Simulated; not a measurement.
# V_O (site 2) in NbPO5 (P4/nmm), charge 0, part 2 of 2

Aim: the structure, spin and electronic states of V_O (site 2) in NbPO5 (P4/nmm) with charge 0. The model is a cell of 56 host atoms with 1 O taken out.

Plane-wave PAW DFT, PBEsol; relaxation and single points of a defect supercell.

So far: Set-up; Geometry, PBEsol.

**3. Single point**

Level of this step: plane-wave PAW DFT, PBEsol; single point of a neutral defect supercell on the structure relaxed with PBEsol.

This run also reports how far each state near the gap is spread.

q0.point/input.yaml

```yaml
crystal:
  checkpoint: "../q0.relax.run"
  host: checkpoint
basis:
  ecutwfc: 420
  xc_grid: 2
hamiltonian:
  xc: pbesol
kpoints:
  mp_grid: { grid: [1, 1, 1], shift: [0.25, 0.25, 0.25] }
scf:
  occupations: { method: fixed }
  max_iter: 80
output:
  forces: true
  eigenvalues: true
  charged_corrections:
    epsilon: [4.22, 4.22, 4.06]
    static_epsilon: [14.19, 14.19, 7.81]
    defect_position: [0.25, 0.25, 0.599823]
  eigenstates: { localisation: true }
  populations: true
  band_densities: [{ bands: [v1, v1] }, { bands: [c1, c1] }]
  write_density: true
  write_potential: true
  volumetric_format: npy
checkpoint:
  read: "../q0.relax.run"
  write: "../q0.point.run"
  compress: false
  write_wavefunctions: false
  write_every: 100000
```

The run is started by

```sh
dft run input.yaml --threads 2 --pin off --max-ram 3768MiB --backend cpu --events-out ev --progress --plain --runs-dir out
```

Numbers of over 12 decimals in the logs are rounded to 6 here.

The log of the run:

```text
[...]
crystal.checkpoint: the structure is that of <dir>, a `relax` run, at its step 9: its result, under pbesol at a charge of 0 e; 55 atoms read, 0 with a starting moment; crystal.structure_sha256 for this input is
[...]
Crystal: 55 atoms, lattice volume = 677.447 Å³
Basis set: ecut = 420 eV, 13311 PW (Γ), exchange–correlation on 128×128×120 points (8 copies of the dense FFT grid, shifted against one another)
Bands: 244, of which v1, the nominal top of the filled ones, is band 189 counted from 1 (188 counted from 0)
Symmetry: 1 space group operations
[...]
k-points: 1
[...]
Stability of the state it starts from, as read at its close in the unpolarized treatment: not read negative (Ritz values of 1 − χ₀K, real part plus size of imaginary part, from 1.1 to 1.2, by its mixing steps under no symmetry)
[...]
SCF iter   1: F=—  HF=-63792.472398 eV  |F-HF|=—  |Δ(HF+E_count)|=         —  Δρ=2.63e-6  dr2=5.22e-8  ethr=4.37e-11  ⟨swp⟩=3.0  Hψ=595  notcnv=0
[...]
SCF iter   2: F=-63792.472398 eV  HF=-63792.472398 eV  |F-HF|=4.57e-9  |Δ(HF+E_count)|=   1.75e-9  Δρ=1.47e-6  dr2=1.88e-8  ethr=1.38e-11  ⟨swp⟩=10.0  Hψ=1460  notcnv=0
SCF 1 converged in 2 iterations: F = -63792.472398 eV  dr2 = 1.88e-8
[...]
SCF converged after 2 iterations
Free energy (F): -63792.472398 eV
[...]
Internal energy: -63792.472398 eV  (E = F + TS)
E sigma→0 (E₀):  -63792.472398 eV
Fermi energy:    8.590671 eV
[...]
--- Forces (eV/Å), atoms counted from 1 ---
  atom   1  Nb    -0.00044262    -0.00143586     0.00065027
  atom   2  Nb     0.00086227     0.00231898     0.00301196
  atom   3  Nb    -0.00341767     0.00373707     0.00537217
  [... 5 atoms left out ...]
  atom   9  O     -0.00037562    -0.00085713    -0.00246502
  [... 1 atom left out ...]
  atom  11  O      0.00250532    -0.00101304    -0.00123892
  [... 5 atoms left out ...]
  atom  17  O      0.00196337    -0.00086743    -0.00096652
  [... 1 atom left out ...]
  atom  19  O     -0.00035802    -0.00035388    -0.00236851
  [... 11 atoms left out ...]
  atom  31  Nb     0.00033290     0.00346039    -0.01185958
  [... 5 atoms left out ...]
  atom  37  O      0.00068206    -0.00651990     0.00748000
  [... 1 atom left out ...]
  atom  39  O     -0.00007943     0.00881658    -0.00021951
  [... 4 atoms left out ...]
  atom  44  O      0.00903574    -0.00238079     0.00319984
  [... 1 atom left out ...]
  atom  46  O     -0.01040703    -0.00328923     0.00262072
  [... 9 atoms left out ...]
  max |Σ_I F_I| component: 1.09e-4 eV/Å
--- Band table (eV) ---
[...]
--- Löwdin populations: 55 sites ---
  site symbol       q [e]
     0     Nb     11.4447
     1     Nb     11.4446
     2     Nb     11.8330
  [... 5 atoms left out ...]
     8      O      6.6601
  [... 1 atom left out ...]
    10      O      6.6543
  [... 5 atoms left out ...]
    16      O      6.6568
  [... 1 atom left out ...]
    18      O      6.6566
  [... 11 atoms left out ...]
    30     Nb     11.5638
  [... 5 atoms left out ...]
    36      O      6.6911
  [... 1 atom left out ...]
    38      O      6.6934
  [... 4 atoms left out ...]
    43      O      6.6931
  [... 1 atom left out ...]
    45      O      6.6932
  [... 9 atoms left out ...]
  spilling = 0.011063 (of n_electrons = 378.000000)
--- Band densities, each state counted as filled ---
  window                                       electrons  max residual (eV)  cut levels
  bands: [v1, v1]                               2.000000             2.9e-9           0
  bands: [c1, c1]                               2.000000             2.3e-4           0
```

Run time: 16 s. Hardware: 2 threads of Arm Neoverse V2, shared host; peak memory 1.1 GiB; 30 s of CPU time.

States next to the filling edge at the first k-point, on the run's own zero (eigenstates.tsv). The participation number counts the atoms that a state is spread over, of 55; bands count from 0.

| spin | band | energy (eV) | occupation | participation | largest share on | share |
| --- | --- | --- | --- | --- | --- | --- |
| both | 183 | 5.191 | 2.00 | 28.8 | O13 | 0.06 |
| both | 184 | 5.194 | 2.00 | 26.2 | O40 | 0.07 |
| both | 185 | 5.221 | 2.00 | 30.8 | O52 | 0.05 |
| both | 186 | 5.294 | 2.00 | 31.8 | O22 | 0.05 |
| both | 187 | 5.356 | 2.00 | 23.4 | O39 | 0.06 |
| both | 188 | 8.591 | 2.00 | 2.9 | Nb3 | 0.57 |
| both | 189 | 8.835 | 0.00 | 7.6 | Nb2 | 0.21 |
| both | 190 | 8.890 | 0.00 | 5.6 | Nb4 | 0.39 |
| both | 191 | 8.977 | 0.00 | 7.0 | Nb3 | 0.34 |
| both | 192 | 9.043 | 0.00 | 6.4 | Nb32 | 0.36 |
| both | 193 | 9.108 | 0.00 | 6.7 | Nb30 | 0.26 |

Under PBEsol at one point at (¼, ¼, ¼), the highest filled state is spread over 3 of 55 atoms, and the lowest empty one, 0.24 eV above it, is spread over 8 of 55 atoms.

Löwdin populations of the atoms near the centre, and their excess over far atoms of the same element, which can also hold differences between inequivalent host sites (the log counts sites from 0):

| atom | distance from the centre (Å) | electrons | excess |
| --- | --- | --- | --- |
| Nb3 | 1.70 | 11.833 | 0.386 |
| Nb31 | 2.23 | 11.564 | 0.117 |
| O9 | 2.76 | 6.660 | 0.026 |
| O11 | 2.78 | 6.654 | 0.020 |
| O17 | 2.78 | 6.657 | 0.022 |
| O19 | 2.78 | 6.657 | 0.022 |
| O39 | 2.82 | 6.693 | 0.059 |
| O44 | 2.82 | 6.693 | 0.059 |

Smooth density of the highest filled band in the ab plane at fractional z = 0.606, through the centre, with atoms of Nb and O within 0.45 Å of it.

Ten steps, logarithmic in the rise over the least value, from '0' (0.00 Å⁻³) to '9' (0.15 Å⁻³), each cell a mean:
```
00000000000000000000000000
00120000012100000000000000
00111122111210000000000000
00000244100000000000000000
00012244221000000000000000
00135434542000000000000000
00124343431000000000000000
00000254100000000000000000
01100233100000000000000000
01221011011100000000000000
00110000001000000000000000
00001111100000000000000000
00122233221100000000000100
01234444433210011000001210
12345666654310111012200120
12457788765320011024410110
13568999876421001224422100
13578999976431002543454200
13568999876421002434343100
13467888875421001025411100
12456777654320121023310110
01344555543210122001100120
01123333322100011000000100
00011121110000000000000000
```
Columns run along a (9.1 Å), rows up along b (9.1 Å). Atoms in or near the plane, at fractional coordinates: Nb at (0.25, 0.75), Nb at (0.75, 0.25), O at (0.75, 0.75), O at (0.10, 0.90), O at (0.60, 0.40), O at (0.40, 0.90), O at (0.90, 0.40), O at (0.10, 0.60), O at (0.60, 0.10), O at (0.40, 0.60), O at (0.90, 0.10).

Smooth density of the lowest empty band in the ab plane at fractional z = 0.606, through the centre, with atoms of Nb and O within 0.45 Å of it.

Values in units of 1e-3 Å⁻³, 13 rows by 16 columns, each cell a mean:
```
0.1 0.3 0.2 0.2 0.2 0.2 0.8 0.1 0.2 0.2 0.1 0.0 0.0 0.0 0.2 0.2
0.3 0.4 0.1 2.4 3.8 0.3 0.4 0.6 0.3 0.2 0.1 0.1 0.3 0.1 0.0 0.2
0.0 0.4 3.1 5.6 7.6 4.2 0.9 0.1 0.1 0.1 0.2 1.1 7.4 1.6 0.1 0.0
0.0 0.6 4.7 6.4 6.8 6.7 1.6 0.1 0.0 0.1 0.8 7.1 4.7 0.7 0.1 0.0
0.4 0.7 0.1 3.1 5.5 0.4 0.2 0.1 0.1 0.2 0.3 0.7 0.4 0.1 0.1 0.1
0.2 0.5 0.4 0.2 0.3 0.1 0.4 0.1 0.2 0.3 0.2 0.1 0.1 0.1 0.2 0.2
0.1 0.2 0.2 0.1 0.2 0.3 0.4 0.2 0.1 0.2 0.1 0.0 0.0 0.2 0.4 0.1
0.2 0.1 0.1 0.4 1.1 1.3 0.8 0.4 0.3 0.3 0.1 0.8 1.0 0.3 0.7 0.6
0.2 0.4 0.6 0.8 2.2 2.8 1.6 0.5 0.2 0.2 0.4 4.3 7.8 0.6 0.3 0.3
0.5 1.7 3.9 4.1 2.3 2.0 1.2 0.4 0.0 0.7 6.2 7.2 6.2 8.7 1.8 0.2
0.5 2.2 5.7 7.3 3.5 0.6 0.2 0.2 0.1 0.2 1.2 4.5 7.9 1.6 0.6 0.1
0.4 1.0 2.5 3.4 2.1 0.5 0.0 0.1 0.4 0.6 0.4 1.1 1.8 0.3 0.3 0.4
0.2 0.4 0.6 0.7 0.5 0.2 0.2 0.1 0.0 0.4 0.4 0.0 0.1 0.1 0.4 0.1
```
Columns run along a (9.1 Å), rows up along b (9.1 Å). Atoms in or near the plane, at fractional coordinates: Nb at (0.25, 0.75), Nb at (0.75, 0.25), O at (0.75, 0.75), O at (0.10, 0.90), O at (0.60, 0.40), O at (0.40, 0.90), O at (0.90, 0.40), O at (0.10, 0.60), O at (0.60, 0.10), O at (0.40, 0.60), O at (0.90, 0.10).

Valence density in the ab plane at fractional z = 0.606, through the centre, with atoms of Nb and O within 0.45 Å of it. It is the smooth field of the valence electrons, not physical close to the nuclei.

Ten even steps from '0' (0.0 e/Å³) to '9' (6.4 e/Å³), each cell a mean:
```
01210000012100000000000000
03651000037520000000000000
03762000147620000000000000
01221111113200000000000000
00001465310000000024410000
00002677410000000159820000
00001577410000000037620000
00111233111100000012100000
02541000135410000000000000
04872000048720000000000000
02431000024310000000000000
00000000000000000000000000
00000000000000122000001220
00000000000000376200003752
00000000000000376200014761
00000000000000122111111220
00000000000000000146531000
00000000000000000267741000
00000000000000000157741000
00000000000000011123311110
00000000000000254100013541
00000000000000487200014862
00000000000000244100002431
00000000000000010000000000
```
Columns run along a (9.1 Å), rows up along b (9.1 Å). Atoms in or near the plane, at fractional coordinates: Nb at (0.25, 0.75), Nb at (0.75, 0.25), O at (0.75, 0.75), O at (0.10, 0.90), O at (0.60, 0.40), O at (0.40, 0.90), O at (0.90, 0.40), O at (0.10, 0.60), O at (0.60, 0.10), O at (0.40, 0.60), O at (0.90, 0.10).

From the caveats of place-levels on the PBEsol run of this state at one point at (¼, ¼, ¼), each cut to its opening words:

- charge 0: its alignment with the host at atomic sites is doubtful: the mean over the far sites moves by +0.0717 eV from their farther parts to their nearer, more than [...]

**4. Outcome**

```json
{
  "charge": "0",
  "total moment": "none, the run has no spin polarisation",
  "energy gained in the first finished relaxation of this state as set up": "0.90 eV, from the randomly displaced start",
  "largest displacement from the ideal sites": "0.12 Å",
  "atoms nearest to the centre": "Nb 1.70, Nb 2.23, O 2.76, O 2.78, O 2.78, O 2.78, O 2.82, O 2.82, O 2.82, O 2.83 Å",
  "highest filled state at the first k-point": "spread over 3 of 55 atoms",
  "lowest empty state at the first k-point": "0.24 eV above it, spread over 8 of 55 atoms"
}
```

At charge 0 the cell relaxes by 0.90 eV from its start (a figure that depends in part on that start) in its first finished relaxation; after the last one (PBEsol) atoms stand up to 0.12 Å from the ideal sites; at the first k-point the highest filled state is spread over 3 of 55 atoms and the lowest empty one lies 0.24 eV above it. place-levels (PBEsol) holds charge 0 at 0 μB, and puts (+1/0) at 3.38 eV (no change of the lowest state) and (0/−1) at 2.65 eV (no change of the lowest state) above the valence top, with a gap of 3.28 eV. The energy fell by 0.900 eV from the randomly displaced start; against the sites as typed, O13 ends farthest off, by 0.12 Å, once the mean shift is taken out. Filled and empty levels lie under 1 eV apart, and no spin-polarised run was made, so a triplet could lie lower. Limits: one k-point off the zone centre stands for the whole zone; the images are only 8.1 Å apart; PBEsol makes the gap too small and tends to spread out bound carriers.

[Logs are printed without paths, hosts, clocks, repeated set-up lines and the standing remarks that a program may print on its own settings, such as how far it seeks lower states.]

[Hosts, paths, dates, database ids (printed as entryN), source tags and the programs' standing remarks are cut or masked in the printed files.]

[A defect's name tells the site on which it was built; relaxed atoms can leave that site.]

[For some hosts the program warned that the k-mesh of the response run may be too coarse for force constants and the static dielectric constant; such warnings are not shown here.]
